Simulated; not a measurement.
## HgS (P3_221): the PBE gap against the k mesh of the density

Aim: see how gap, energy and time of HgS (P3_221) follow the k mesh of the density.

Calculated with an electronic-structure code; DFT, PBE, plane waves, PAW.

This is a report of a sequence of runs, with most program output left out.

**1. The structure**

The structure is trigonal, space group P3_221 (No. 154). The conventional cell has a = 4.431 Å, b = 4.431 Å, c = 9.746 Å, α = 90.00°, β = 90.00°, γ = 120.00°. Nearest to Hg lie 2 S at 2.39 Å. Nearest to S lie 2 Hg at 2.39 Å. Farther neighbours and most contacts between anions are not listed.

The cell and positions are those that the Materials Project relaxed with its own functionals (PBE, PBE+U or r2SCAN), kept fixed. Spin-orbit coupling is left out unless a step names it. The default PAW set here is soft_2. Its files were made with PBE.

**2. k mesh of the density: 3×3×1**

File input.yaml:

```yaml
crystal:
  lattice:
    - [4.4307081365, 0.0, 0.0]
    - [-2.2153540683, 3.837105803, 0.0]
    - [0.0, 0.0, 9.745591]
  atoms:
    - { symbol: Hg, position: [0.24155, 0.0, 0.66666667] }
    - { symbol: Hg, position: [0.75845, 0.75845, 0.0] }
    - { symbol: Hg, position: [0.0, 0.24155, 0.33333333] }
    - { symbol: S, position: [0.543488, 0.0, 0.16666667] }
    - { symbol: S, position: [0.456512, 0.456512, 0.5] }
    - { symbol: S, position: [0.0, 0.543488, 0.83333333] }
kpoints:
  mp_grid: { grid: [3, 3, 1] }
  band_path:
    path:
      - [0.0, 0.0, 0.0]
      - [0.5, 0.0, 0.0]
      - [0.33333333, 0.33333333, 0.0]
      - [0.0, 0.0, 0.5]
      - [0.5, 0.0, 0.5]
      - [0.33333333, 0.33333333, 0.5]
      - [0.0, 0.0, 0.3]
    npoints: 1
hamiltonian:
  xc: pbe
scf:
  occupations: { method: fixed }
  n_extra_bands: 6
output:
  eigenvalues: true
```

Command:

```bash
dft run input.yaml --threads 3 --pin off --max-ram 64512MiB --backend cuda --events-out ev --progress --plain --runs-dir out --devices 1 --max-vram 24GiB  # rebuilt from the run's record
```

Run time: 2.3 s. Hardware: 1 × NVIDIA H100 80GB HBM3 (shared by 3 runs) with 3 threads of AMD EPYC 7R13 (Zen 3), shared host; peak memory 0.94 GiB; 2.5 s of CPU time.

This step gave:

| Property | Result |
| --- | --- |
| gap | 1.669 eV |
| valence top at | k = (0.000, 0.000, 0.300) |
| conduction bottom at | Γ |
| least direct gap | 1.696 eV |

The gap is indirect, with the least direct gap 0.03 eV higher.

**3. k mesh of the density: 6×6×2 (the default)**

input.yaml, the sections that differ from step 2:

```yaml
kpoints:
  mp_grid: { grid: [6, 6, 2] }
  band_path:
    path:
      - [[0.0, 0.0, 0.0], [0.5, 0.0, 0.0], [0.33333333, 0.33333333, 0.0], [0.0, 0.0, 0.0], [0.0, 0.0, 0.5], [0.5, 0.0, 0.5], [0.33333333, 0.33333333, 0.5], [0.0, 0.0, 0.5]]
      - [[0.5, 0.0, 0.5], [0.5, 0.0, 0.0]]
      - [[0.33333333, 0.33333333, 0.5], [0.33333333, 0.33333333, 0.0]]
    npoints: 10
scf:
  occupations: { method: fermi_dirac, width: 0.02 }
  n_extra_bands: 6
output:
  eigenvalues: true
  write_density: true
  write_potential: true
  elf: true
  volumetric_format: npy
# crystal, hamiltonian: as in step 2
```

Wall time 5.4 s (1 × NVIDIA H100 80GB HBM3 (shared by 3 runs) with 3 threads); peak memory 1 GiB; 5.4 s of CPU time.

This step gave:

| Property | Result |
| --- | --- |
| gap | 1.681 eV |
| valence top at | k = (0.000, 0.000, 0.300) |
| conduction bottom at | Γ |
| least direct gap | 1.709 eV |

The gap is 1.681 eV, +0.012 eV from the run before at this level.

**4. k mesh of the density: 12×12×4**

input.yaml, the sections that differ from step 3:

```yaml
kpoints:
  mp_grid: { grid: [12, 12, 4] }
  band_path:
    path:
      - [0.0, 0.0, 0.0]
      - [0.5, 0.0, 0.0]
      - [0.33333333, 0.33333333, 0.0]
      - [0.0, 0.0, 0.5]
      - [0.5, 0.0, 0.5]
      - [0.33333333, 0.33333333, 0.5]
      - [0.0, 0.0, 0.3]
    npoints: 1
scf:
  occupations: { method: fixed }
  n_extra_bands: 6
output:
  eigenvalues: true
# crystal, hamiltonian: as in step 3
```

Elapsed: 3.3 s, on 1 × NVIDIA H100 80GB HBM3 (shared by 3 runs) with 3 threads; peak memory 0.97 GiB; 5.3 s of CPU time.

Numbers from this step:

* gap: 1.681 eV
* valence top at: k = (0.000, 0.000, 0.300)
* conduction bottom at: Γ
* least direct gap: 1.709 eV

The gap is 1.681 eV, as in the run before at this level.

**5. The series**

Differences are against the last row; a negative gap means that bands overlap, and a run with a band path holds that path's time. Times are wall times on 1 × NVIDIA H100 80GB HBM3 (shared by 3 runs) with 3 threads of AMD EPYC 7R13 (Zen 3), shared host, good to a factor of about two.

```tsv
k mesh of the density	gap (eV)	direct gap (eV)	gap error (eV)	energy error (meV/atom)	irreducible k	time
3×3×1	1.669	1.696	−0.012	+18.2	3	2.3 s
6×6×2	1.681	1.709	−0.0002	+0.2	14	5.4 s
12×12×4	1.681	1.709	+0.000	+0.0	69	3.3 s
```

**6. Outcome**

| Property | Result |
| --- | --- |
| 3×3×1 | 1.669 eV |
| 6×6×2 | 1.681 eV |
| 12×12×4 | 1.681 eV |

The gap holds to 0.02 eV from 3×3×1 on, the cheapest setting tried. At 3×3×1 the gap is off by −0.012 eV and the energy by +18 meV/atom. The gap is read over the mesh and added points near the edges, so meshes differ mainly through the density and, for a hybrid, the exchange operator.

[Paths, hosts, dates, memory and timing lines, banners, echoed tables and standing remarks are left out of the program output.]

[Logs are printed without paths, hosts, clocks, repeated set-up lines and the standing remarks that a program may print on its own settings, such as how far it seeks lower states.]

[Runs of the session that timed out or met a known fault of the program may be left out.]

[Cells called generated may have been cut or substituted from an entry of the Crystallography Open Database or the Materials Project.]

[Hosts, paths, dates, database ids (printed as entryN), source tags and the programs' standing remarks are cut or masked in the printed files.]
